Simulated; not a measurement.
**What goes wrong in a band-gap calculation: BN (Qingsongite)**

How do typical input mistakes show in the output? The test case is BN (Qingsongite).

Program: an electronic-structure code. Level of theory: DFT, PBE, plane waves, PAW; PAW set soft_1. Results are calculated unless marked as measured.

## 1. Starting point

Symmetry: F-43m, No. 216, cubic system. The conventional cell has a = 3.615 Å, b = 3.615 Å, c = 3.615 Å, α = 90.00°, β = 90.00°, γ = 90.00°. B has 4 N at 1.57 Å nearest. Nearest to N lie 4 B at 1.57 Å. Farther neighbours and most contacts between anions are not listed.

The cell and positions come from the Crystallography Open Database and are kept as given unless a step says otherwise.

## 2. The sound run: PBE bands

Levels along a band path, at the cheap level, show where the edges lie and whether the meshes to come will hold them.

input.yaml

```yaml
crystal:
  lattice:
    - [0.0, 1.8075, 1.8075]
    - [1.8075, 0.0, 1.8075]
    - [1.8075, 1.8075, 0.0]
  atoms:
    - { symbol: B, position: [0.0, 0.0, 0.0] }
    - { symbol: "N", position: [0.25, 0.25, 0.25] }
kpoints:
  mp_grid: { grid: [10, 10, 10] }
  band_path:
    path:
      - [[0.0, 0.0, 0.0], [-0.5, -0.5, 0.0], [-0.375, -0.375, 0.25]]
      - [[-0.375, 0.0, 0.375], [0.0, 0.0, 0.0], [0.0, 0.0, 0.5], [-0.5, -0.25, 0.25], [-0.5, -0.5, 0.0]]
    npoints: 10
hamiltonian:
  xc: pbe
  pseudopotentials: { kind: paw, paw: { folder: soft_1 } }
scf:
  occupations: { method: fermi_dirac, width: 0.02 }
  n_extra_bands: 4
output:
  eigenvalues: true
  write_density: true
  write_potential: true
  elf: true
  volumetric_format: npy
```

The run is started by

```
$ dft run input.yaml --threads 3 --pin off --max-ram 92160MiB --backend cuda --events-out ev --progress --plain --runs-dir out --devices 1 --max-vram 13GiB
```

Numbers of over 12 decimals in the logs are rounded to 6 here.

The program printed:

```text
scf.n_extra_bands = 4 over 4 filled bands (N_el = 8.0): the run solves 8 bands
GPUs: using 1 of 1 available (devices: 1).
Engine: dft, x86_64-unknown-linux-gnu
Pseudopotentials: kind: paw
Pseudopotential: B, paw, valence charge 3, recommended cutoff 420 eV (normal), soft_1/B.paw
Pseudopotential: N, paw, valence charge 5, recommended cutoff 420 eV (normal), soft_1/N.paw
Functional definition: PBE
  parameter kappa = 0.804
  parameter beta = 0.066725
  exchange = pbe_x(kappa = kappa, mu = beta*pi^2/3)
  correlation = pbe_c(beta = beta)
device memory: the entry about to start is reckoned to put 0.9 GiB on a device that reports 52.2 GiB free (of which the cap on the GPU budget leaves the run 13.0 GiB)
GPU FFT provider: cuFFT
GPU libraries: cuBLAS 13.8.2, cuFFT 12.4.0, cuSOLVER 12.3.4
Crystal: 2 atoms, lattice volume = 11.810 Å³
Basis set: ecut = 420 eV, 259 PW (Γ)
Bands: 8, of which v1, the nominal top of the filled ones, is band 4 counted from 1 (3 counted from 0)
Symmetry: 24 space group operations
Space group: F-43m (ITA 216), of the structure as read, at distance tolerance 2.3e-5 Å
k-points: 47 of 1000 (time reversal used)
Non-local potential: B, projectors of the file, l = 0: 2, l = 1: 2, l = 2: 1
Non-local potential: N, projectors of the file, l = 0: 2, l = 1: 2, l = 2: 1
PAW form: soft (Blöchl's): semilocal exchange-correlation on the pseudo side does not see the compensation charge
PAW one-centre angular grid: B, 110 points (default); XC on 64 Gauss nodes
PAW one-centre angular grid: N, 110 points (default); XC on 64 Gauss nodes
Initial density: superposition of atomic densities (chi_scale 0.1, normalization cell, long waves kept (reshape's long-wave potential 0.00 eV rms))
Initial wavefunctions: pseudopotential atomic-orbital guess
GPU buffer pool allocated for 5832 grid points (all kernels)
GPU transforms: local potential and band sums: pruned to the plane-wave sphere, on 18×18×18
Functional: x = pbe(κ = 0.804, μ = 0.219515), c = pbe(β = 0.066725)
SCF iter   1: F=—  HF=-542.931758 eV  |F-HF|=—  |Δ(HF+E_count)|=         —  Δρ=1.45e-1  dr2=2.02e0  ethr=3.10e-3  ⟨swp⟩=4.1  Hψ=2486  notcnv=0
preconditioner: auto → none  [insulator: Δε(μ)=5.735 eV  Ē_g=20.324 eV  σ=0.020 eV  W_gap=1.00  n_scr=0 (ndim 8)  ℏωp=30.6 eV  f_vac=0.000  D(μ)=0.00/eV (n_scr^D=0)  ε∞_Penn≈3.3]
SCF iter   2: F=—  HF=-542.334056 eV  |F-HF|=—  |Δ(HF+E_count)|=   5.98e-1  Δρ=6.42e-2  dr2=2.66e-1  ethr=3.10e-3  ⟨swp⟩=2.0  Hψ=1114  notcnv=0
SCF iter   3: F=—  HF=-542.282406 eV  |F-HF|=—  |Δ(HF+E_count)|=   5.16e-2  Δρ=2.32e-2  dr2=3.79e-2  ethr=3.10e-3  ⟨swp⟩=3.0  Hψ=699  notcnv=0
SCF iter   4: F=—  HF=-542.279112 eV  |F-HF|=—  |Δ(HF+E_count)|=   3.29e-3  Δρ=2.99e-3  dr2=3.72e-4  ethr=4.74e-4  ⟨swp⟩=3.0  Hψ=752  notcnv=0
SCF iter   5: F=—  HF=-542.279256 eV  |F-HF|=—  |Δ(HF+E_count)|=   1.44e-4  Δρ=2.80e-4  dr2=4.46e-6  ethr=4.64e-6  ⟨swp⟩=3.0  Hψ=695  notcnv=0
SCF iter   6: F=—  HF=-542.279258 eV  |F-HF|=—  |Δ(HF+E_count)|=   1.67e-6  Δρ=1.92e-5  dr2=1.06e-8  ethr=1.25e-9  ⟨swp⟩=2.4  Hψ=1812  notcnv=0
SCF iter   7: F=-542.279258 eV  HF=-542.279258 eV  |F-HF|=3.13e-10  |Δ(HF+E_count)|=   2.18e-8  Δρ=2.31e-6  dr2=5.43e-10  ethr=1.33e-10  ⟨swp⟩=1.0  Hψ=1122  notcnv=0
SCF 1 converged in 7 iterations: F = -542.279258 eV  dr2 = 5.43e-10
[...]
device memory: the entry about to start is reckoned to put 0.5 GiB on a device that reports 54.9 GiB free (of which the cap on the GPU budget leaves the run 13.0 GiB)
NSCF: frozen V_eff on 62 k-points, pencils in batches of 32, up to order 40
SCF converged after 7 iterations
Free energy (F): -542.279258 eV
Harris-Foulkes:  -542.279258 eV  (|F-HF|=3.13e-10)
Internal energy: -542.279258 eV  (E = F + TS)
E sigma→0 (E₀):  -542.279258 eV
Fermi energy:    13.402718 eV
--- Per-component energies (eV) ---
  E_band       = 26.360374
  E_kinetic    = 183.639619
  E_local      = -158.845166  (includes V_loc(G=0)·N_el)
  E_nonlocal   = 42.176470
  E_hartree    = 49.027170
  E_xc         = -93.224979
  E_vxc        = -115.286195  (∫ρ·V_xc dr)
  E_paw        = -206.668697  (= ΣΔE_a)
  E_vpaw       = -23.379350  (= ΣTr[D̂ρ^β])
  E_aug_tail   = 0.000975  (compensation charges beyond the density's cutoff)
  E_ewald      = -358.384650
  E_smearing   = -0.000000  (= −TS)
  E_closure    = 0.000000  (closes the sum)
  Σ components = -542.279258   (vs F -542.279258, Δ=0.00e0)
--- Band table (eV; the first three rows and the last of 47) ---
  k-point 0: bands = ["-9.0632", "11.1695", "11.1695", "11.1695", "19.9949", "19.9949", "19.9949", "21.4911"]
  k-point 1: bands = ["-8.8199", "9.9003", "10.9157", "10.9157", "20.2627", "20.3785", "20.3785", "22.2910"]
  k-point 2: bands = ["-8.1037", "7.1852", "10.3447", "10.3447", "20.6300", "21.1732", "21.1732", "23.9615"]
  k-point 46: bands = ["-3.1991", "3.2666", "4.5866", "4.8000", "19.9374", "24.1890", "25.2856", "27.1924"]
```

Wall time 5.7 s (1 × NVIDIA H100 80GB HBM3 (shared by 6 runs) with 3 threads of AMD EPYC 7R13 (Zen 3), shared host); peak memory 0.86 GiB; 2.8 s of CPU time.

Numbers from this step:

```
filled bands         : 4
gap                  : 4.467 eV
valence top at       : Γ
conduction bottom at : X
least direct gap     : 8.825 eV
```

The gap is indirect, with the least direct gap 4.36 eV higher.

## 3. Faulty input 1

input.yaml, the sections that differ from step 2:

```yaml
kpoints:
  mp_grid: { grid: [10, 10, 10] }
  band_path:
    path:
      - [0.0, 0.0, 0.0]
      - [-0.5, -0.5, 0.0]
      - [-0.375, -0.375, 0.25]
      - [-0.375, 0.0, 0.375]
      - [0.0, 0.0, 0.5]
      - [-0.5, -0.25, 0.25]
    npoints: 1
scf:
  occupations: { method: fermi_dirac, width: 1.5 }
  n_extra_bands: 12
output:
  eigenvalues: true
# crystal, hamiltonian: as in step 2
```

The program printed:

```text
[...]
GPUs: using 1 of 1 available (devices: 1).
[...]
GPU FFT provider: cuFFT
GPU libraries: cuBLAS 13.8.2, cuFFT 12.4.0, cuSOLVER 12.3.4
Crystal: 2 atoms, lattice volume = 11.810 Å³
Basis set: ecut = 420 eV, 259 PW (Γ)
Bands: 16, of which v1, the nominal top of the filled ones, is band 4 counted from 1 (3 counted from 0)
Symmetry: 24 space group operations
[...]
k-points: 47 of 1000 (time reversal used)
[...]
GPU buffer pool allocated for 5832 grid points (all kernels)
[...]
SCF iter   1: F=—  HF=-543.129581 eV  |F-HF|=—  |Δ(HF+E_count)|=         —  Δρ=1.39e-1  dr2=1.85e0  ethr=3.10e-3  ⟨swp⟩=4.1  Hψ=3138  notcnv=0
[...]
SCF iter   6: F=-542.534766 eV  HF=-542.534766 eV  |F-HF|=1.49e-10  |Δ(HF+E_count)|=   3.67e-8  Δρ=1.09e-6  dr2=7.68e-11  ethr=4.51e-10  ⟨swp⟩=1.8  Hψ=3155  notcnv=0
SCF 1 converged in 6 iterations: F = -542.534766 eV  dr2 = 7.68e-11
[...]
NSCF: frozen V_eff on 6 k-points
SCF converged after 6 iterations
Free energy (F): -542.534766 eV
[...]
Internal energy: -541.446151 eV  (E = F + TS)
E sigma→0 (E₀):  -541.990458 eV
Entropy (-TS):   -1.088615 eV (-544.308 meV/atom)
Fermi energy:    14.064112 eV
[...]
--- Band table (eV; the first three rows and the last of 47) ---
  k-point 0: bands = [-9.1223, 11.0752, 11.0752, 11.0752, 19.9758, 19.9758, 19.9758, 21.4070, ... 8 higher]
  k-point 1: bands = [-8.8794, 9.8152, 10.8242, 10.8242, 20.2294, 20.3566, 20.3566, 22.2115, ... 8 higher]
  k-point 2: bands = [-8.1646, 7.1128, 10.2582, 10.2582, 20.5859, 21.1465, 21.1465, 23.8796, ... 8 higher]
  k-point 46: bands = [-3.2823, 3.2132, 4.5282, 4.7448, 19.8718, 24.1543, 25.2429, 27.1437, ... 8 higher]
```

The job ended after 6.6 s (1 × NVIDIA H100 80GB HBM3 (shared by 6 runs) with 3 threads; peak memory 0.85 GiB).

It printed:

| Property | Result |
| --- | --- |
| Fermi energy | 14.06 eV |
| gap | 4.517 eV |
| least direct gap | 8.901 eV |

Question: What is the fault?

The run ended normally, though the input holds a fault or crude settings.

The fault: smearing of electronvolts. Such a width moves electrons across the gap and changes the density. The gap by band count reads 4.52 eV against 4.47 eV.

## 4. Faulty input 2

input.yaml, the sections that differ from step 3:

```yaml
kpoints:
  mp_grid: { grid: [10, 10, 10] }
  KSPACING: 0.2
scf:
  occupations: { method: fixed }
  n_extra_bands: 4
# crystal, hamiltonian, output: as in step 3
```

The run is started by

```
$ dft run input.yaml --threads 3 --pin off --max-ram 92160MiB --backend cpu --events-out ev --progress --plain --runs-dir out
```

The program printed:

```text
Error: YAML parse error: error: line 11 column 3: unknown field `KSPACING`, expected one of mp_grid, list, band_path, initial_grid, further_shifts
  --> <input>:11:3
   |
 9 | kpoints:
10 |   mp_grid: { grid: [10, 10, 10] }
11 |   KSPACING: 0.2
   |   ^ unknown field `KSPACING`, expected one of mp_grid, list, band_path, initial_grid, further_shifts
12 | hamiltonian:
13 |   xc: pbe
   |
```

It took 0.04 s on 3 threads; peak memory 0.026 GiB.

Question: What is wrong here?

The run ended with an error.

The program's message: “Error: YAML parse error: error: line 11 column 3: unknown field `KSPACING`, expected one of mp_grid, list, band_path, initial_grid, further_shifts”

The fault: a key or word of another program. The word belongs to another program; here the wavefunction cutoff is basis.ecutwfc, the mesh kpoints.mp_grid and the screened hybrid hse06.

## 5. Faulty input 3

input.yaml, the sections that differ from step 4:

```yaml
kpoints:
  mp_grid: { grid: [3, 3, 3] }
scf:
  occupations: { method: fermi_dirac, width: 0.02 }
  n_extra_bands: 4
# crystal, hamiltonian, output: as in step 4
```

The run is started by

```
$ dft run input.yaml --threads 3 --pin off --max-ram 92160MiB --backend cuda --events-out ev --progress --plain --runs-dir out --devices 1 --max-vram 13GiB
```

The program printed:

```text
[...]
GPUs: using 1 of 1 available (devices: 1).
[...]
concurrent solve slots: 2 of 3 are kept, ahead of what memory takes: no pass of the eigensolver takes more rounds on 2
[...]
GPU FFT provider: cuFFT
GPU libraries: cuBLAS 13.8.2, cuFFT 12.4.0, cuSOLVER 12.3.4
Crystal: 2 atoms, lattice volume = 11.810 Å³
Basis set: ecut = 420 eV, 259 PW (Γ)
Bands: 8, of which v1, the nominal top of the filled ones, is band 4 counted from 1 (3 counted from 0)
Symmetry: 24 space group operations
[...]
k-points: 4 of 27 (time reversal used)
[...]
GPU buffer pool allocated for 5832 grid points (all kernels)
[...]
SCF iter   1: F=—  HF=-542.650812 eV  |F-HF|=—  |Δ(HF+E_count)|=         —  Δρ=1.54e-1  dr2=2.27e0  ethr=3.10e-3  ⟨swp⟩=4.8  Hψ=207  notcnv=0
[...]
SCF iter   7: F=-541.906827 eV  HF=-541.906827 eV  |F-HF|=7.51e-10  |Δ(HF+E_count)|=   2.74e-8  Δρ=3.31e-6  dr2=1.07e-9  ethr=1.65e-10  ⟨swp⟩=1.0  Hψ=96  notcnv=0
SCF 1 converged in 7 iterations: F = -541.906827 eV  dr2 = 1.07e-9
[...]
SCF converged after 7 iterations
Free energy (F): -541.906827 eV
[...]
Internal energy: -541.906827 eV  (E = F + TS)
E sigma→0 (E₀):  -541.906827 eV
Fermi energy:    14.099783 eV
[...]
--- Band table (eV) ---
[...]
```

Elapsed: 7.7 s, on 1 × NVIDIA H100 80GB HBM3 (shared by 6 runs) with 3 threads; peak memory 0.83 GiB.

It printed:

| Property | Result |
| --- | --- |
| Fermi energy | 14.10 eV |
| gap | 5.612 eV |
| least direct gap | 8.723 eV |

Q: What is wrong here?

The run ended normally, though the input holds a fault or crude settings.

The fault: gap read off a coarse mesh, no band path. The gap is then the least over a few points, which may miss the edges; the density is rough too. The gap by band count reads 5.61 eV against 4.47 eV.

## 6. Faulty input 4

input.yaml, the sections that differ from step 5:

```yaml
kpoints:
  mp_grid: { grid: [10, 10, 10] }
  band_path:
    path:
      - [0.0, 0.0, 0.0]
      - [-0.5, -0.5, 0.0]
      - [-0.375, -0.375, 0.25]
      - [-0.375, 0.0, 0.375]
      - [0.0, 0.0, 0.5]
      - [-0.5, -0.25, 0.25]
    npoints: 1
scf:
  occupations: { method: fermi_dirac, width: 0.05 }
  n_extra_bands: 4
  max_iter: 60
output:
  eigenvalues: true
  write_density: true
  write_potential: true
  elf: true
  volumetric_format: npy
total_charge: -1
# crystal, hamiltonian: as in step 5
```

The program printed:

```text
[...]
GPUs: using 1 of 1 available (devices: 1).
[...]
GPU FFT provider: cuFFT
GPU libraries: cuBLAS 13.8.2, cuFFT 12.4.0, cuSOLVER 12.3.4
Crystal: 2 atoms, lattice volume = 11.810 Å³
Basis set: ecut = 420 eV, 259 PW (Γ)
Bands: 9, of which v1, the nominal top of the filled ones, is band 5 counted from 1 (4 counted from 0)
Symmetry: 24 space group operations
[...]
k-points: 47 of 1000 (time reversal used)
[...]
GPU buffer pool allocated for 5832 grid points (all kernels)
[...]
SCF iter   1: F=—  HF=-524.242275 eV  |F-HF|=—  |Δ(HF+E_count)|=         —  Δρ=1.13e-1  dr2=1.02e0  ethr=3.10e-3  ⟨swp⟩=4.0  Hψ=2555  notcnv=0
[...]
SCF iter   6: F=-524.039628 eV  HF=-524.039628 eV  |F-HF|=1.11e-10  |Δ(HF+E_count)|=   3.08e-9  Δρ=4.62e-6  dr2=9.56e-10  ethr=7.24e-10  ⟨swp⟩=1.1  Hψ=1565  notcnv=0
SCF 1 converged in 6 iterations: F = -524.039628 eV  dr2 = 9.56e-10
[...]
SCF converged after 6 iterations
Free energy (F): -524.039628 eV
[...]
Internal energy: -524.036341 eV  (E = F + TS)
E sigma→0 (E₀):  -524.037985 eV
Entropy (-TS):   -0.003288 eV (-1.644 meV/atom)
Fermi energy:    19.245612 eV
[...]
--- Band table (eV; the first three rows and the last of 47) ---
[...]
```

Elapsed: 6 s, on 1 × NVIDIA H100 80GB HBM3 (shared by 6 runs) with 3 threads; peak memory 0.85 GiB.

It printed:

* Fermi energy: 19.25 eV

What is the fault?

The run ended normally, though the input holds a fault or crude settings.

The fault: a charged cell. The added or removed charge fills or empties states, and the cell is no longer the neutral crystal; it is another system.

## 7. Summary of results

| Quantity | Value |
| --- | --- |
| sound run | gap 4.47 eV |
| smearing of electronvolts | converged, gap 4.52 eV |
| a key or word of another program | refused |
| gap read off a coarse mesh, no band path | converged, gap 5.61 eV |
| a charged cell | converged |

**Reading.** 2 of the 4 faulty inputs ran to the end and printed a gap: a normal exit is no proof of a sound input, and warnings, forces and pressure in the log are worth a look.

[Paths, hosts, dates, memory and timing lines, banners, echoed tables and standing remarks are left out of the program output.]

[Logs are printed without paths, hosts, clocks, repeated set-up lines and the standing remarks that a program may print on its own settings, such as how far it seeks lower states.]

[Runs of the session that timed out or met a known fault of the program may be left out.]

[Cells called generated may have been cut or substituted from an entry of the Crystallography Open Database or the Materials Project.]

[Hosts, paths, dates, database ids (printed as entryN), source tags and the programs' standing remarks are cut or masked in the printed files.]
